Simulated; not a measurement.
**SiC (Moissanite 3C, F-43m) under uniaxial strain along [001]**

Aim: how do the optical modes of SiC (Moissanite 3C, F-43m) shift and split under this strain?

Program: an electronic-structure code. Level of theory: DFT PBE, scalar-relativistic, plane waves, PAW; PAW set soft_1. Results are calculated unless marked as measured.

Most raw output is cut from this account.

### Step 1. The structure

It takes space group F-43m (No. 216, cubic). Conventional cell: a = 4.358 Å, b = 4.358 Å, c = 4.358 Å, α = 90.00°, β = 90.00°, γ = 90.00°. Nearest to C lie 4 Si at 1.89 Å. Nearest to Si lie 4 C at 1.89 Å. Farther neighbours are not listed.

### Step 2. Bringing the structure to rest

Harmonic phonons are second derivatives at a point where the forces vanish, and they are wanted at zero stress, so atoms and cell are relaxed first.

input.yaml

```yaml
crystal:
  lattice:
    - [0.0, 2.179, 2.179]
    - [2.179, 0.0, 2.179]
    - [2.179, 2.179, 0.0]
  atoms:
    - { symbol: C, position: [0.75, 0.75, 0.75] }
    - { symbol: Si, position: [0.0, 0.0, 0.0] }
kpoints:
  mp_grid: { grid: [10, 10, 10] }
hamiltonian:
  xc: pbe
  pseudopotentials: { kind: paw, paw: { folder: soft_1 } }
scf:
  occupations: { method: gaussian, width: 0.02 }
output:
  forces: true
  stress: true
  eigenvalues: true
  write_density: true
  write_potential: true
  elf: true
  volumetric_format: npy
relax:
  adjacent_minimum: "off"
  f_tol: 0.005
  max_steps: 80
  cell: { stress_tol: 0.05 }
```

The run is started by

```bash
> dft run input.yaml --threads 4 --pin off --max-ram 10240MiB --backend cpu --events-out ev --progress --plain --runs-dir out
```

The job ended after 1.9 s (4 threads of Arm Neoverse V2, shared host; peak memory 0.28 GiB).

The steps of the relaxation:

```tsv
step	energy less that of the first step (eV)	largest force component (eV/Å)	pressure (GPa)	volume (Å³)
1	0.0000	0.0000	3.27	20.69
2	-0.0023	0.0000	1.53	20.85
3	-0.0028	0.0000	0.03	21.00
4*	-0.0031	0.0000	0.06	21.00
5	-0.0031	0.0000	0.00	21.00
6*	-0.0031	0.0000	0.00	21.00
```

Relaxation steps marked * repeat the geometry before them on a plane-wave basis chosen anew for their cell, so energy and pressure can jump there.

The run keeps the 24 symmetry operations that it works with, so distortions that break them were not tested.

```tsv
conventional cell, symmetrised	before	after	change
a (Å)	4.358	4.380	+0.5 %
b (Å)	4.358	4.380	+0.5 %
c (Å)	4.358	4.380	+0.5 %
volume (Å³/atom)	10.35	10.50	+1.5 %
```

Final coordinates:

```
C Si
1.0
     0.00000    2.18986    2.18986
     2.18986    0.00000    2.18986
     2.18986    2.18986    0.00000
C Si
1 1
Direct
  0.75000 0.75000 0.75000
  0.00000 0.00000 0.00000
```

Numbers from this step:

| Quantity | Value |
| --- | --- |
| pressure | 0.001139 GPa |
| gap on the k-mesh | 1.373 eV |
| volume per atom | 10.50 Å³ |

Valence density in the ac plane of a cell with a along [110], b along [-110] and c along [001] of the cube at fractional y = 0.000, with atoms of C and Si within 0.2 Å of it. It is the smooth field of the valence electrons, not physical close to the nuclei.

Ten even steps from '0' (0.1 e/Å³) to '9' (1.7 e/Å³), each cell a mean:
```
01110111001100110
11000001111000011
11000001110000001
00000000000000000
00000000000000000
00011100000011000
00133210000233200
01368620001488410
12599942113799731
13699953124899742
13466642124566531
01222221012222220
```
Columns run along a (6.2 Å), rows up along c (4.4 Å), edges of the conventional cell, whose origin can differ from the input's. Atoms in or near the plane, at fractional coordinates: C at (0.75, 0.25), C at (0.25, 0.25), Si at (0.50, 0.00), Si at (0.00, 0.00).

ELF in the ac plane of a cell with a along [110], b along [-110] and c along [001] of the cube at fractional y = 0.000, with atoms of C and Si within 0.2 Å of it. It is the smooth field of the valence electrons, not physical close to the nuclei.

Ten even steps from '_' (0.02) to '@' (0.90), each cell a mean:
```
::::====--==--::::::--==----==--::
----::..__..::------::::....::----
----..______..--==--::..____..::--
....__________........________....
______......____________....______
____..==++==..________--++++::____
__..==##%%##==..____::**%%%%**::__
..--**##**##**--..::++##****##++::
--**%%==..++%%**--==####::::####==
==%%@@**--##@@%%==**@@%%====%%@@**
--%%@@@@##@@@@##--++@@@@%%%%@@@@++
--==%%%%##%%%%==----**%%####%%**--
```
Columns run along a (6.2 Å), rows up along c (4.4 Å), edges of the conventional cell, whose origin can differ from the input's. Atoms in or near the plane, at fractional coordinates: C at (0.75, 0.25), C at (0.25, 0.25), Si at (0.50, 0.00), Si at (0.00, 0.00).

Electrostatic potential energy in the ac plane of a cell with a along [110], b along [-110] and c along [001] of the cube at fractional y = 0.000, with atoms of C and Si within 0.2 Å of it. With pseudopotentials it is smooth inside the atoms' cores, unlike the true potential.

Values in eV, 7 rows by 16 columns, each cell a mean:
```
-17 -20   0   9  10   5 -13 -20 -17 -20   0   9  10   5 -13 -20
  1   5   9  11  11  10   7   3   1   5   9  11  11  10   7   3
 12  12  12  11  11  11  12  12  12  12  12  11  11  11  12  12
 13  13  11   9   8  10  12  13  13  13  11   9   8  10  12  13
 11  11   1 -24 -29  -9   9  11  11  11   1 -24 -29  -9   9  11
 -7   0  -5 -32 -36 -17   2  -5  -7   0  -5 -32 -36 -17   2  -5
-10 -22  -3   4   3   3 -16 -17 -10 -22  -3   4   3   3 -16 -17
```
Columns run along a (6.2 Å; values clipped at the 3rd and 97th percentile), rows up along c (4.4 Å), edges of the conventional cell, whose origin can differ from the input's. Atoms in or near the plane, at fractional coordinates: C at (0.75, 0.25), C at (0.25, 0.25), Si at (0.50, 0.00), Si at (0.00, 0.00).

In this step the volume went from 10.35 to 10.50 Å³/atom.

### Step 3. Tight relaxation

Phonons need small forces and stress, so the relaxation is finished with tight tolerances on 12×12×12 k points.

input.yaml

```yaml
crystal:
  lattice:
    - [0.0, 2.1898563756, 2.1898563756]
    - [2.1898563756, 0.0, 2.1898563756]
    - [2.1898563756, 2.1898563756, 0.0]
  atoms:
    - { symbol: C, position: [0.75, 0.75, 0.75] }
    - { symbol: Si, position: [0.0, 0.0, 0.0] }
kpoints:
  mp_grid: { grid: [12, 12, 12] }
hamiltonian:
  xc: pbe
  pseudopotentials: { kind: paw, paw: { folder: soft_1 } }
scf:
  occupations: { method: fixed }
output:
  forces: true
  stress: true
  eigenvalues: true
relax:
  adjacent_minimum: "off"
  f_tol: 0.001
  max_steps: 60
  cell: { stress_tol: 0.01 }
```

The job ended after 0.94 s (4 threads; peak memory 0.28 GiB; 3.2 s of CPU time).

Little changed from the start: no atom moved by 0.005 Å and no cell edge by 0.1 %.

Numbers from this step:

```yaml
pressure: -1.62e-4 GPa
gap_on_the_k_mesh: 1.374 eV
```

The forces vanish by symmetry and the pressure is 0.000 GPa, within the tolerances set. The cell now holds 10.50 Å³/atom.

### Step 4. Zone-centre response at rest

The modes at rest are the reference of the series, and the response to a field gives the dielectric tensor and the Born charges.

Changes to input.yaml since step 3:

```diff
@@ -16,9 +16,6 @@
 output:
-  forces: true
-  stress: true
   eigenvalues: true
-relax:
-  adjacent_minimum: "off"
-  f_tol: 0.001
-  max_steps: 60
-  cell: { stress_tol: 0.01 }
+phonons:
+  method: dfpt
+  dielectric: true
+  rigid_motions: translations
```

Elapsed: 8.6 s, on 4 threads; peak memory 0.51 GiB; 31 s of CPU time.

This step gave:

```
sum-rule residual before enforcement                    : 2.59e-4 eV/Å²
miss of the charge sum rule                             : 6.68e-4 e
estimated error of the dielectric tensor                : 0.01971
estimated error of the Born charges                     : 0.009189 e
point group                                             : -43m
highest optical mode at the zone centre (no LO-TO term) : 774.9 cm⁻¹
lowest optical zone-centre mode                         : 774.9 cm⁻¹
mean high-frequency dielectric constant                 : 7.001
largest Born charge (third of the trace)                : -2.702 e
mean static dielectric constant                         : 10.39
top of the zone-centre spectrum with the field          : 943.9 cm⁻¹
```

Without the LO-TO term. Patterns of degenerate modes are one choice out of their space. The modes at Γ (shares of kinetic energy by element, %):

```tsv
mode	frequency (cm⁻¹)	symmetry	C %	Si %
1	0.0	acoustic	30	70
2	0.0	acoustic	30	70
3	0.0	acoustic	30	70
4	774.9	T2	70	30
5	774.9	T2	70	30
6	774.9	T2	70	30
```

Displacements in mode 5 (774.9 cm⁻¹), the largest set to 1:
```
C1   0.00  1.00  0.29
Si2  0.00 -0.43 -0.12
```

Optical modes at the zone centre, without and with the macroscopic field of the longitudinal modes; each column is sorted by frequency, so a row need not hold one and the same mode. Modes with and without the field, by row:

```tsv
rank among optical modes	no field (cm⁻¹)	q along (1, 0, 0) (cm⁻¹)
1	774.9	774.9
2	774.9	774.9
3	774.9	943.9
```

Born charge (rows field, columns displacement) (e), principal values of the symmetric part by kind of site:

```tsv
atom	atoms with these values	low	middle	high	mean
C1	1	-2.70	-2.70	-2.70	-2.70
Si2	1	2.70	2.70	2.70	2.70
```

In full for C1:

```
-2.70  0.00  0.00
 0.00 -2.70  0.00
 0.00  0.00 -2.70
```

High-frequency dielectric tensor:

```
7.00 0.00 0.00
0.00 7.00 0.00
0.00 0.00 7.00
```

Static dielectric tensor (ions relaxed, fixed cell):

```
10.39  0.00  0.00
 0.00 10.39  0.00
 0.00  0.00 10.39
```

Transverse modes. Lines of the infrared spectrum (strongest = 100):

```tsv
position (cm⁻¹)	label	relative intensity
775	T2	100
```

Before it was imposed, the acoustic sum rule was missed by 2.6e-4 eV/Å² and the charge sum rule by 6.7e-4 e. Small misses are needed for a sound result but don't prove that mesh and cutoff are converged. The lowest optical mode is real, 775 cm⁻¹.

### Step 5. Relaxation of a member: uniaxial strain of +4 % along [001]

The cell takes a uniaxial strain of +4 % along [001]. The strained length and the angles are held, while the rest of the cell and the atoms relax.

input.yaml

```yaml
crystal:
  lattice:
    - [0.0, 2.1748044602, 2.2774506308]
    - [2.1748044602, 0.0, 2.2774506308]
    - [2.1748044602, 2.1748044602, 0.0]
  atoms:
    - { symbol: C, position: [0.75, 0.75, 0.75] }
    - { symbol: Si, position: [0.0, 0.0, 0.0] }
  conventional_axes: [[-1, 1, 1], [1, -1, 1], [1, 1, -1]]
kpoints:
  mp_grid: { grid: [12, 12, 12] }
hamiltonian:
  xc: pbe
  pseudopotentials: { kind: paw, paw: { folder: soft_1 } }
scf:
  occupations: { method: gaussian, width: 0.02 }
output:
  forces: true
  stress: true
  eigenvalues: true
relax:
  adjacent_minimum: "off"
  f_tol: 0.001
  max_steps: 60
  cell: { stress_tol: 0.01, fix: [c, angles] }
```

It took 3.3 s on 4 threads; peak memory 0.33 GiB.

Relaxation path:

```tsv
step	energy less that of the first step (eV)	largest force component (eV/Å)	pressure (GPa)	volume (Å³)
1	0.0000	0.0000	-5.27	21.54
2	-0.0003	0.0000	-4.79	21.49
3	-0.0003	0.0000	-4.49	21.46
4*	-0.0003	0.0000	-4.50	21.46
```

Relaxation steps marked * repeat the geometry before them on a plane-wave basis chosen anew for their cell, so energy and pressure can jump there.

Forces are held to the 8 operations that the run works with; a distortion that breaks them can't arise in this run.

```tsv
conventional cell, symmetrised	before	after	change
a (Å)	3.076	3.069	-0.2 %
b (Å)	3.076	3.069	-0.2 %
c (Å)	4.555	4.555	+0.0 %
volume (Å³/atom)	10.77	10.73	-0.4 %
```

Final coordinates:

```xyz
2
Lattice="0.0000 2.1704 2.2775 2.1704 0.0000 2.2775 2.1704 2.1704 0.0000" Properties=species:S:1:pos:R:3 pbc="T T T"
C     3.2556    3.2556    3.4162
Si    0.0000    0.0000    0.0000
```

This step gave:

```yaml
pressure: -4.497 GPa
gap_on_the_k_mesh: 1.143 eV
volume_per_atom: 10.73 Å³
```

The forces vanish by symmetry.

### Step 6. Zone-centre modes of the member: uniaxial strain of +4 % along [001]

The zone-centre modes follow for uniaxial strain of +4 % along [001], with the response to a field.

input.yaml, the sections that differ from step 5:

```yaml
crystal:
  lattice:
    - [0.0, 2.17037677, 2.2774506308]
    - [2.17037677, 0.0, 2.2774506308]
    - [2.17037677, 2.17037677, 0.0]
  atoms:
    - { symbol: C, position: [0.75, 0.75, 0.75] }
    - { symbol: Si, position: [0.0, 0.0, 0.0] }
scf:
  occupations: { method: fixed }
output:
  eigenvalues: true
phonons:
  method: dfpt
  dielectric: true
  rigid_motions: translations
# kpoints, hamiltonian: as in step 5
# relax: removed
```

Wall time 27 s (4 threads); peak memory 0.94 GiB; 99 s of CPU time.

Numbers from this step:

- sum-rule residual before enforcement: 4.35e-4 eV/Å²
- miss of the charge sum rule: 5.05e-4 e
- estimated error of the dielectric tensor: 0.02073
- estimated error of the Born charges: 0.009726 e
- point group: -42m
- highest optical mode at the zone centre (no LO-TO term): 756.8 cm⁻¹
- lowest optical zone-centre mode: 752.1 cm⁻¹
- mean high-frequency dielectric constant: 7.099
- largest Born charge (third of the trace): -2.694 e
- mean static dielectric constant: 10.58
- top of the zone-centre spectrum with the field: 927.4 cm⁻¹

Without the LO-TO term. Patterns of degenerate modes are one choice out of their space. The modes at Γ (shares of kinetic energy by element, %):

```tsv
mode	frequency (cm⁻¹)	symmetry	C %	Si %
1	0.0	acoustic	30	70
2	0.0	acoustic	30	70
3	0.0	acoustic	30	70
4	752.1	E	70	30
5	752.1	E	70	30
6	756.8	B2	70	30
```

Transverse modes. Lines of the infrared spectrum (strongest = 100):

```tsv
position (cm⁻¹)	label	relative intensity
752	E	100
757	B2	54
```

Without the LO-TO term the lowest optical mode is real, 752 cm⁻¹, and the highest lies at 756.8 cm⁻¹.

### Step 7. Relaxation of a member: uniaxial strain of -4 % along [001]

The cell takes a uniaxial strain of -4 % along [001]. The strained length and the angles are held, while the rest of the cell and the atoms relax.

input.yaml

```yaml
crystal:
  lattice:
    - [0.0, 2.2075504601, 2.1022621204]
    - [2.2075504601, 0.0, 2.1022621204]
    - [2.2075504601, 2.2075504601, 0.0]
  atoms:
    - { symbol: C, position: [0.75, 0.75, 0.75] }
    - { symbol: Si, position: [0.0, 0.0, 0.0] }
  conventional_axes: [[-1, 1, 1], [1, -1, 1], [1, 1, -1]]
kpoints:
  mp_grid: { grid: [12, 12, 12] }
hamiltonian:
  xc: pbe
  pseudopotentials: { kind: paw, paw: { folder: soft_1 } }
scf:
  occupations: { method: gaussian, width: 0.02 }
output:
  forces: true
  stress: true
  eigenvalues: true
relax:
  adjacent_minimum: "off"
  f_tol: 0.001
  max_steps: 60
  cell: { stress_tol: 0.01, fix: [c, angles] }
```

Run time: 4.7 s. Hardware: 4 threads; peak memory 0.33 GiB; 17 s of CPU time.

Step by step:

```tsv
step	energy less that of the first step (eV)	largest force component (eV/Å)	pressure (GPa)	volume (Å³)
1	0.0000	0.0000	5.33	20.49
2	-0.0004	0.0000	4.58	20.56
3	-0.0005	0.0000	3.97	20.61
4*	-0.0006	0.0000	3.98	20.61
5	-0.0006	0.0000	3.96	20.61
6*	-0.0006	0.0000	3.96	20.61
```

Relaxation steps marked * repeat the geometry before them on a plane-wave basis chosen anew for their cell, so energy and pressure can jump there.

The run keeps the 8 symmetry operations that it works with, so distortions that break them were not tested.

```tsv
conventional cell, symmetrised	before	after	change
a (Å)	3.122	3.131	+0.3 %
b (Å)	3.122	3.131	+0.3 %
c (Å)	4.205	4.205	-0.0 %
volume (Å³/atom)	10.24	10.30	+0.6 %
```

The relaxed structure:

```
C Si
1.0
     0.00000    2.21400    2.10226
     2.21400    0.00000    2.10226
     2.21400    2.21400    0.00000
C Si
1 1
Cartesian
  3.3210 3.3210 3.1534
  0.0000 0.0000 0.0000
```

This step gave:

```
pressure          : 3.961 GPa
gap on the k-mesh : 0.8395 eV
volume per atom   : 10.30 Å³
```

The forces vanish by symmetry.

The cell grew by 0.6 % in volume.

### Step 8. Modes of this member: uniaxial strain of -4 % along [001]

The zone-centre modes follow for uniaxial strain of -4 % along [001], with the response to a field.

input.yaml, the sections that differ from step 7:

```yaml
crystal:
  lattice:
    - [0.0, 2.2140032881, 2.1022621204]
    - [2.2140032881, 0.0, 2.1022621204]
    - [2.2140032881, 2.2140032881, 0.0]
  atoms:
    - { symbol: C, position: [0.75, 0.75, 0.75] }
    - { symbol: Si, position: [0.0, 0.0, 0.0] }
scf:
  occupations: { method: fixed }
output:
  eigenvalues: true
phonons:
  method: dfpt
  dielectric: true
  rigid_motions: translations
# kpoints, hamiltonian: as in step 7
# relax: removed
```

The job ended after 26 s (4 threads; peak memory 0.93 GiB; 98 s of CPU time).

Numbers from this step:

- gap on the k-mesh: 0.8396 eV
- sum-rule residual before enforcement: 1.60e-4 eV/Å²
- miss of the charge sum rule: 7.30e-4 e
- estimated error of the dielectric tensor: 0.01979
- estimated error of the Born charges: 0.009398 e
- highest optical mode at the zone centre (no LO-TO term): 792.0 cm⁻¹
- lowest optical zone-centre mode: 781.3 cm⁻¹
- mean high-frequency dielectric constant: 6.986
- largest Born charge (third of the trace): -2.727 e
- mean static dielectric constant: 10.38
- top of the zone-centre spectrum with the field: 966.7 cm⁻¹

Without the LO-TO term. Patterns of degenerate modes are one choice out of their space. The modes at Γ (shares of kinetic energy by element, %):

```tsv
mode	frequency (cm⁻¹)	symmetry	C %	Si %
1	0.0	acoustic	30	70
2	0.0	acoustic	30	70
3	0.0	acoustic	30	70
4	781.3	B2	70	30
5	792.0	E	70	30
6	792.0	E	70	30
```

Transverse modes. Infrared lines, with heights relative to the strongest:

```tsv
position (cm⁻¹)	label	relative intensity
781	B2	46
792	E	100
```

Without the LO-TO term the lowest optical mode is real, 781 cm⁻¹, and the highest lies at 792.0 cm⁻¹.

### Step 9. The series together

The members are set side by side, also those not shown above.

Stress is positive in compression; energies are extrapolated to zero smearing, and E0 is that at rest; the axis is the direction of the strain; the edges not held and the atoms are relaxed in each cell. State of the crystal along the series:

```tsv
strain (%)	stress along the axis (GPa)	free strain along [100] (%)	free strain along [010] (%)	E - E0 (meV/atom)	gap on mesh (eV)	ε∞ along the axis	ε∞ across the axis, mean	ε0 along the axis	ε0 across the axis, mean	largest Born charge in size, a third of the trace (e)	top mode with the field, highest of q along x, y and z (cm⁻¹)
-4	11.88	1.103	1.103	16.22	0.8396	6.864	7.048	10.14	10.5	2.727	966.7
-3	9.096	0.808	0.808	9.205	0.9708	6.886	7.03	10.18	10.46	2.719	961.5
-2	6.181	0.5257	0.5257	4.126	1.104	6.917	7.016	10.23	10.42	2.712	955.9
-1	3.147	0.2563	0.2563	1.038	1.238	6.955	7.007	10.3	10.4	2.707	950.1
0	-1.62e-4	0	0	0	1.373	7.001	7.001	10.39	10.39	2.702	943.9
1	-3.25	-0.242	-0.242	1.055	1.313	7.056	6.999	10.49	10.38	2.699	940.8
2	-6.587	-0.4715	-0.4715	4.245	1.255	7.118	7.001	10.62	10.39	2.697	937.1
3	-10	-0.6874	-0.6874	9.616	1.198	7.19	7.006	10.76	10.4	2.695	932.6
4	-13.48	-0.8895	-0.8895	17.18	1.143	7.27	7.014	10.92	10.42	2.694	927.4
```

Without the LO-TO term; optical modes are counted from below at rest and tracked from member to member by their patterns, and modes that stay within 0.3 cm⁻¹ of each other stand once; labels, where given, are those at rest; the edges not held and the atoms are relaxed in each cell. Optical modes along the series:

```tsv
strain (%)	optical mode 1 T2, doublet (cm⁻¹)	optical mode 2 T2, singlet (cm⁻¹)
-4	792	781.3
-3	788.3	780.8
-2	784.2	779.6
-1	779.8	777.6
0	774.9	774.9
1	769.7	771.5
2	764.1	767.3
3	758.2	762.4
4	752.1	756.8
```

Value and slope at zero strain of a cubic (a lower polynomial where under five rows exist) through the rows within 2 % of rest. Slopes at rest:

```tsv
mode	frequency (cm⁻¹)	shift per percent of strain (cm⁻¹)	shift per GPa of compressive stress (cm⁻¹)
optical mode 1 T2, doublet	774.9	-5.05	1.58
optical mode 2 T2, singlet	774.9	-3.07	0.96
```

### Step 10. Summary of results

| Quantity | Value |
| --- | --- |
| members | 9 |
| highest optical mode at the zone centre (no LO-TO term), at rest | 774.9 cm⁻¹ |
| Young’s modulus along [001] | 320 GPa |
| optical mode 1 T2, doublet, shift per percent | -5.05 cm⁻¹ |
| optical mode 2 T2, singlet, shift per percent | -3.07 cm⁻¹ |

In words: The stress changes by 3.20 GPa for each percent, a Young’s modulus of 320 GPa along [001]. For each percent the free edge responds with -0.25 %. The strain lowers the symmetry: the level at 774.9 cm⁻¹ splits, into 792.0 and 781.3 cm⁻¹ at -4 %. Within 2 % of rest optical mode 2 T2, singlet bends away from a straight line, so a single slope holds only near rest. The fastest shift in the table of slopes is -5.0 cm⁻¹ for each percent (optical mode 1 T2, doublet), or 1.6 cm⁻¹ for each GPa of compressive stress. For small strain, the measured shift of a line that Raman or infrared light can see, divided by its slope, estimates the stress, if the state of stress is of this kind. For infrared-active modes these slopes hold for the transverse lines; longitudinal ones carry the field and shift otherwise. These are harmonic frequencies at zero temperature: anharmonic shifts, linewidths and thermal expansion are left out. Only the zone centre was solved, so an instability at another wavevector cannot show here.

[Logs are printed without paths, hosts, clocks, repeated set-up lines and the standing remarks that a program may print on its own settings, such as how far it seeks lower states.]

[Hosts, paths, dates, database ids (printed as entryN), source tags and the programs' standing remarks are cut or masked in the printed files.]
